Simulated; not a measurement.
# Charge state 0 of I_N in GaN (F-43m), part 2 of 2

Wanted: the geometry of I_N at charge 0 in GaN (F-43m), and the states that it brings. We take a cell of 54 host atoms with 1 N taken out and 1 I put in.

Plane-wave PAW DFT, r2SCAN; relaxation and single points of a defect supercell.

So far: Set-up; Relaxation, r2SCAN.

### 3. Single point on the relaxed structure

Level of this step: plane-wave PAW DFT, r2SCAN; single point of a neutral defect supercell on the structure relaxed with r2SCAN; PAW set soft_1.

This run also reports how far each state near the gap is spread, and the spin density at the nuclei.

Input file q0_M2.point/input.yaml:

```yaml
crystal:
  checkpoint: "../q0_M2.relax.run"
  host: checkpoint
basis:
  ecutwfc: 500
  xc_grid: 2
hamiltonian:
  xc: r2scan
  pseudopotentials: { kind: paw, paw: { folder: soft_1 } }
kpoints:
  mp_grid: { grid: [2, 2, 2], shift: [0.5, 0.5, 0.5] }
magnetization:
  spin_polarized: true
  initial_magnetization: 2
  spin_locking: { lock_magnetization: hard }
scf:
  occupations: { method: fixed }
  max_iter: 80
output:
  forces: true
  eigenvalues: true
  charged_corrections:
    epsilon: 6.0
    static_epsilon: 10.56
    defect_position: [0.416667, 0.416667, 0.416667]
  eigenstates: { localisation: true }
  populations: true
  efg: {}
  band_densities: [{ bands: [v1, v1] }, { bands: [c1, c1] }]
  write_density: true
  write_potential: true
  volumetric_format: npy
  elf: true
checkpoint:
  read: "../q0_M2.relax.run"
  write: "../q0_M2.point.run"
  compress: false
  write_wavefunctions: false
  write_every: 100000
```

Launch:

```sh
$ dft run input.yaml --threads 4 --pin off --max-ram 15073MiB --backend cpu --events-out ev --progress --plain --runs-dir out
```

Numbers of over 12 decimals in the logs are rounded to 6 here.

Log:

```text
[...]
crystal.checkpoint: the structure is that of <dir>, a `relax` run, at its step 13: its result, under r2scan at a charge of 0 e; 54 atoms read, 0 with a starting moment; crystal.structure_sha256 for this input is
I: output.efg is read without spin–orbit coupling, which moves field gradients at and beside such atoms by some per cent and up to a factor of two; PAW files take it under magnetization.noncollinear and magnetization.spin_orbit
[...]
Crystal: 54 atoms, lattice volume = 614.353 Å³
Basis set: ecut = 500 eV, 15593 PW (Γ), exchange–correlation on 144×144×144 points (8 copies of the dense FFT grid, shifted against one another)
Bands: 304, of which v1, the nominal top of the filled ones, is band 249 counted from 1 (248 counted from 0)
Symmetry: 1 space group operations
[...]
k-points: 4 of 8 (time reversal used)
[...]
Stability of the state it starts from, as read at its close in the collinear treatment: not read, because the mixer in use, unlike msr1, does not test its closes by its own steps (another_mixer); its run was given moments
Starting moments: Σ|m| = 2 μB on 54 of 54 sites; this step starts from the density that it was given
[...]
SCF iter   1: F=—  HF=-119895.845898 eV  |F-HF|=—  |Δ(HF+E_count)|=         —  Δρ=5.82e-7 (↑5.74e-7 ↓5.82e-7)  dr2=7.79e-9  dr2_τ=3.10e-11  dr2_m=1.56e-11  M=2.000 μB ∫|m|=2.164 μB  β_m=1.20  ethr=4.96e-12  ⟨swp⟩=3.5  Hψ=6008  notcnv=0
[...]
SCF iter   2: F=-119895.845898 eV  HF=-119895.845898 eV  |F-HF|=4.83e-9  |Δ(HF+E_count)|=   4.70e-9  Δρ=4.36e-7 (↑4.32e-7 ↓4.36e-7)  dr2=4.51e-9  dr2_τ=1.79e-11  dr2_m=1.15e-12  M=2.000 μB ∫|m|=2.164 μB  ethr=1.56e-12  ⟨swp⟩=6.5  Hψ=12046  notcnv=0
SCF 1 converged in 2 iterations: F = -119895.845898 eV  dr2 = 4.51e-9
[...]
this state was not tested for a lower state beside it, because the mixer in use, unlike msr1, does not test its closes by its own steps (another_mixer; see scf.mixing.algorithm and scf.lower_state_search)
SCF converged after 2 iterations
Magnetization: 2.0000 μB (250.0000 up, 248.0000 down)
Absolute magnetization: 2.1757 μB (∫|ρ↑−ρ↓|, with the PAW one-centre terms)
[...]
Per-site moments (μB) at R_I (Å): [(0.00164737, 0.797590), (0.043516, 0.795876), (0.00740893, 0.795464), [... 51 left out ...]
Free energy (F): -119895.845898 eV
[...]
Internal energy: -119895.845898 eV  (E = F + TS)
E sigma→0 (E₀):  -119895.845898 eV
Fermi energy:    12.870537 (↑ 12.995773, ↓ 10.021444) eV
[...]
--- Forces (eV/Å), atoms counted from 1 ---
  atom   1  Ga     0.00188066     0.00063846    -0.00149786
  atom   2  N      0.00053292     0.00259568     0.00222049
  [... 13 atoms left out ...]
  atom  16  N      0.00039321    -0.00157354     0.00008490
  [... 5 atoms left out ...]
  atom  22  N     -0.00341705     0.00487648    -0.00078353
  [... 1 atom left out ...]
  atom  24  N     -0.00071763     0.00279303     0.00127073
  [... 1 atom left out ...]
  atom  26  N     -0.00236278     0.00054382     0.00357967
  atom  27  Ga    -0.00058999    -0.00443856    -0.00204909
  atom  28  I     -0.00083697     0.00289889     0.00990829
  atom  29  Ga    -0.00073675     0.00037128     0.00518671
  [... 2 atoms left out ...]
  atom  32  N     -0.00102342     0.00012911     0.00104826
  atom  33  Ga     0.00033203     0.00717361     0.00343342
  [... 11 atoms left out ...]
  atom  45  Ga     0.00421855    -0.00465991    -0.00175846
  [... 9 atoms left out ...]
  max |Σ_I F_I| component: 1.47e-3 eV/Å
--- PAW observables at the nuclei: V_zz in 10²¹ V/m², potentials from the cell's mean, atoms counted from 1 ---
  [... 30 lines on atoms farther from the defect left out ...]
  atom  16  N  V_zz =    +1.831168   η = 0.8510   by run symmetry: allowed
            electrostatic potential = -518.497035 V   contact ρ = 1412.431055 e/Å³   contact ρ_s (e/Å³): all electrons +0.161888, valence +0.161333
  [... 10 lines on atoms farther from the defect left out ...]
  atom  22  N  V_zz =    -2.040527   η = 0.5846   by run symmetry: allowed
[...]
atom  24  N  V_zz =    +1.828176   η = 0.8326   by run symmetry: allowed
[...]
atom  26  N  V_zz =    -2.040170   η = 0.5850   by run symmetry: allowed
[...]
atom  27  Ga V_zz =    +6.499495   η = 0.2254   by run symmetry: allowed
[...]
atom  28  I  V_zz =    -8.945223   η = 0.5082   by run symmetry: allowed
[...]
atom  29  Ga V_zz =   +15.875894   η = 0.0787   by run symmetry: allowed
[...]
atom  32  N  V_zz =    +1.825028   η = 0.8310   by run symmetry: allowed
[...]
atom  33  Ga V_zz =   +15.870441   η = 0.0779   by run symmetry: allowed
[...]
atom  45  Ga V_zz =    +6.551283   η = 0.2181   by run symmetry: allowed
[...]
--- Band table (eV; the first three rows and the last of 8) ---
[...]
[... further k-points left out ...]
--- Löwdin populations: 54 sites ---
  site symbol       q [e]    m [muB]
     0     Ga     12.1691     0.0075
     1      N      5.8094     0.0562
  [... 13 atoms left out ...]
    15      N      5.8104     0.0077
  [... 5 atoms left out ...]
    21      N      5.8254     0.0859
  [... 1 atom left out ...]
    23      N      5.8152     0.0113
  [... 1 atom left out ...]
    25      N      5.8253     0.0859
    26     Ga     12.4503     0.2585
    27      I     16.3642    -0.0002
    28     Ga     12.3251     0.0087
  [... 2 atoms left out ...]
    31      N      5.8152     0.0113
    32     Ga     12.3251     0.0087
  [... 11 atoms left out ...]
    44     Ga     12.4496     0.2579
  [... 9 atoms left out ...]
  spilling = 0.001887 (of n_electrons = 498.000000)
--- Band densities, each state counted as filled ---
  window                                       electrons  max residual (eV)  cut levels
  bands: [v1, v1]                    1.000000 + 1.000000             2.2e-5           0
  bands: [c1, c1]                    1.000000 + 1.000000             2.6e-5           0
```

The job ended after 1.9 min (4 threads of Arm Neoverse V2, shared host; peak memory 4.9 GiB; 6.9 min of CPU time).

States next to the filling edge at the first k-point, on the run's own zero (eigenstates.tsv). The participation number counts the atoms that a state is spread over, of 54; bands count from 0.

```tsv
spin	band	energy (eV)	occupation	participation	largest share on	share
down	242	9.352	1.00	28.1	N26	0.08
down	243	9.449	1.00	12.8	N46	0.19
down	244	9.557	1.00	34.1	I28	0.05
down	245	9.590	1.00	29.0	I28	0.07
down	246	10.002	1.00	34.8	I28	0.05
down	247	10.021	1.00	29.4	I28	0.07
down	248	12.745	0.00	49.9	Ga45	0.03
down	249	13.821	0.00	24.7	Ga27	0.12
down	250	14.075	0.00	32.7	Ga45	0.09
down	251	14.315	0.00	28.9	Ga29	0.09
down	252	14.438	0.00	47.2	Ga33	0.04
up	244	9.508	1.00	34.0	I28	0.06
up	245	9.543	1.00	28.0	I28	0.08
up	246	9.948	1.00	34.5	I28	0.05
up	247	9.965	1.00	29.8	I28	0.07
up	248	12.162	1.00	29.1	Ga45	0.09
up	249	12.717	1.00	18.7	Ga27	0.13
up	250	13.491	0.00	45.5	Ga45	0.05
up	251	14.262	0.00	28.5	Ga29	0.09
up	252	14.329	0.00	44.1	Ga33	0.06
up	253	14.765	0.00	43.3	I28	0.04
up	254	14.892	0.00	45.9	I28	0.05
```

Under r2SCAN at the first k-point of a 2×2×2 shifted mesh, the highest filled state is spin up, spread over 19 of 54 atoms, and the lowest empty one, 0.03 eV above it, is spin down, spread over 50 of 54 atoms.

Valence electrons by atom (Löwdin), nearest atoms first, with the excess over far atoms of the same element, which can also hold differences between inequivalent host sites (the log counts sites from 0):

```tsv
atom	distance from the centre (Å)	electrons	excess
I28	0.14	16.364	-
Ga33	2.38	12.325	0.143
Ga29	2.39	12.325	0.143
Ga27	2.64	12.450	0.268
Ga45	2.64	12.450	0.267
N32	3.22	5.815	0.006
N24	3.22	5.815	0.006
N26	3.23	5.825	0.016
```

The largest moments in the atoms' spheres: N4 0.08, N8 0.08, N26 0.07, N22 0.07, N44 0.07, N40 0.07 μB.

Isotropic hyperfine couplings from the contact spin densities (Fermi contact term with core polarisation, no dipolar part), the largest:

```tsv
atom	isotope	distance from the centre (Å)	contact spin density (e/Å³)	A (MHz)
Ga27	69Ga	2.64	7.22	575.6
Ga45	69Ga	2.64	7.15	569.9
Ga19	69Ga	4.90	0.424	33.8
N4	14N	5.46	1.32	31.5
N8	14N	5.47	1.32	31.5
Ga49	69Ga	3.74	0.392	31.3
Ga41	69Ga	3.75	0.392	31.3
Ga23	69Ga	3.74	0.386	30.8
Ga31	69Ga	3.74	0.386	30.8
Ga43	69Ga	3.74	0.380	30.3
```

Spin density in the ac plane at fractional y = 0.417, through the centre, with atoms of N and I within 0.45 Å of it.

Ten even steps from '_' (0.00 e/Å³) to '@' (0.17 e/Å³), each cell a mean:
```
______________________________________________________
______________________________________________________
______________________________________________________
______________________________________________________
______________________________________________________
______________________________________......__________
________________________________________....__________
______________________________________________________
______________________________________________________
______________________________________________________
______________________________________________________
______________________________________________________
______________________________________________________
__::==::______________________________::==::__________
__--@@##..____________________________::%%@@::________
____..::..______________________________..::..________
______________________________________________________
______________________________________________________
__________....______________________________....______
__..______..__________________________________..______
..++==..__________::==::______________--==..__________
..##@@**..________::@@##..____________..%%%%..________
__------::__________====....__________....==--________
______________________..____________________..________
```
Columns run along a (9.5 Å), rows up along c (9.5 Å). Atoms in or near the plane, at fractional coordinates: N at (0.08, 0.08), N at (0.07, 0.42), N at (0.08, 0.76), N at (0.42, 0.07), I at (0.43, 0.41), N at (0.42, 0.76), N at (0.75, 0.07), N at (0.75, 0.42), N at (0.75, 0.75).

ELF in the ac plane at fractional y = 0.417, through the centre, with atoms of N and I within 0.45 Å of it. It is the smooth field of the valence electrons, not physical close to the nuclei.

Ten even steps from '0' (0.04) to '9' (0.83), each cell a mean:
```
125776211126886211125886211
211222111211232111111232111
442100013443100013332100023
998510036999610026998510037
977862137977962037988861038
941684225951595126951695126
795696222696697212795597212
279996222269997211279997211
124664212124675211124775211
211111123331111111211121111
443100157876300023443100023
998510268777750027999620048
978950267433575127977972048
941794157423257415961596227
895797237633337722796698313
378996214864337841268997311
124553211477667841123554211
111122221124677521122221111
332101122331122102332110012
897410124897300015886310026
999851026999961027999841026
952694115862695126962684115
794497212794497212883496212
379997311379997311379997311
```
Columns run along a (9.5 Å), rows up along c (9.5 Å). Atoms in or near the plane, at fractional coordinates: N at (0.08, 0.08), N at (0.07, 0.42), N at (0.08, 0.76), N at (0.42, 0.07), I at (0.43, 0.41), N at (0.42, 0.76), N at (0.75, 0.07), N at (0.75, 0.42), N at (0.75, 0.75).

Valence density in the ac plane at fractional y = 0.417, through the centre, with atoms of N and I within 0.45 Å of it. It is the smooth field of the valence electrons, not physical close to the nuclei.

Ten steps, logarithmic in the rise over the least value, from '_' (0 e/Å³) to '@' (12 e/Å³), each cell a mean:
```
==--::----::::--====------------==++==----------::====
--::..........::----::..........::--==--..........::--
----::..______..::----::..______..::----::..______..::
======::..____..::======::______..::====--::______..--
++****==::......--++****++::..__..--++****==::..__..--
++####**==::::::--++**##**==::....::++**##**==::....--
==******++----------++****++--::::::==**####++--::::::
----==++==------------==++==----====----++++==----====
==::::::::::::::::::::::::::::::==++==--::::::::::==++
--::....____....::::....______..::------..........::--
----::________..::----::..______..::----::..______..::
====--::______::--====--::..____..::==++==::..____..--
******==::____::--**%%##++--..__..::++****++--..__..--
++####**==......--**@@@@@@**--....::==**####++::....--
==******++--....::==%%@@@@%%==::....--++****++==::::::
----==++==--::..::--++##%%##==--::..::--==++==--------
--::::::::::::::::::::--====----::..::::::::::::::--==
--::........::::::....::::::::::....::::::::......::--
--::::..____..::::::::....______....::::::::..____..::
====--::______..::--==--..______..::--==--::..____..::
++****==::..__..--==****==::____..::++****==::..__..::
++**##**==::....::++**##**==::....::++**##**==::....::
==**####++--::::::==**####**==::::::==**####++--::::::
--==++++++==--====--==++**++==--====--==++**++==--====
```
Columns run along a (9.5 Å), rows up along c (9.5 Å). Atoms in or near the plane, at fractional coordinates: N at (0.08, 0.08), N at (0.07, 0.42), N at (0.08, 0.76), N at (0.42, 0.07), I at (0.43, 0.41), N at (0.42, 0.76), N at (0.75, 0.07), N at (0.75, 0.42), N at (0.75, 0.75).

From the caveats of place-levels on the r2SCAN run of this state at a 2×2×2 shifted mesh, each cut to its opening words:

- charge 0 (2 μB): flagged: stability check not made

### 4. Summary of results

| Property | Result |
| --- | --- |
| charge | 0 |
| total moment | 2.00 μB, locked in the input |
| energy over the lowest state of this charge, uncorrected | 0.24 eV |
| energy gained in the first finished relaxation of this state as set up | 17.56 eV, from the randomly displaced start |
| largest displacement from the ideal sites | 0.69 Å |
| neighbours of I28 | Ga 2.47, Ga 2.47, Ga 2.56, Ga 2.56, N 3.14, N 3.14, N 3.14, N 3.14 Å |
| move of I28 off its site | 0.14 Å |
| highest filled state at the first k-point | spin up, spread over 19 of 54 atoms |
| lowest empty state at the first k-point | 0.03 eV above it, spin down, spread over 50 of 54 atoms |

**Reading.** At charge 0 the cell relaxes by 17.56 eV from its start (a figure that depends in part on that start) in its first finished relaxation; after the last one (r2SCAN) atoms stand up to 0.69 Å from the ideal sites; at the first k-point the highest filled state is spread over 19 of 54 atoms and the lowest empty one lies 0.03 eV above it. place-levels (r2SCAN) holds charge 0 at 0 μB (lowest) and 2 μB (0.24 eV over the lowest), and puts (+1/0) at 2.56 eV (with band filling) (no change of the lowest state) and (0/−1) at 2.54 eV (with band filling) (no change of the lowest state) above the valence top, with a gap of 2.17 eV. Another run of this charge, with another spin or start, lies 0.24 eV lower under r2SCAN at a 2×2×2 shifted mesh, so this is not the ground state. The energy fell by 17.555 eV from the randomly displaced start; against the sites as typed, Ga27 ends farthest off, by 0.69 Å, once the mean shift is taken out. Under r2SCAN the spin or a carrier reads as spread out; as far as it is, those hyperfine couplings shrink as the cell grows and aren't those of a centre alone. What this leaves open: r2SCAN makes the gap too small and tends to spread out bound carriers; spin–orbit coupling, which can matter with heavy atoms, is left out.

[Logs are printed without paths, hosts, clocks, repeated set-up lines and the standing remarks that a program may print on its own settings, such as how far it seeks lower states.]

[Hosts, paths, dates, database ids (printed as entryN), source tags and the programs' standing remarks are cut or masked in the printed files.]

[A defect's name tells the site on which it was built; relaxed atoms can leave that site.]

[For some hosts the program warned that the k-mesh of the response run may be too coarse for force constants and the static dielectric constant; such warnings are not shown here.]
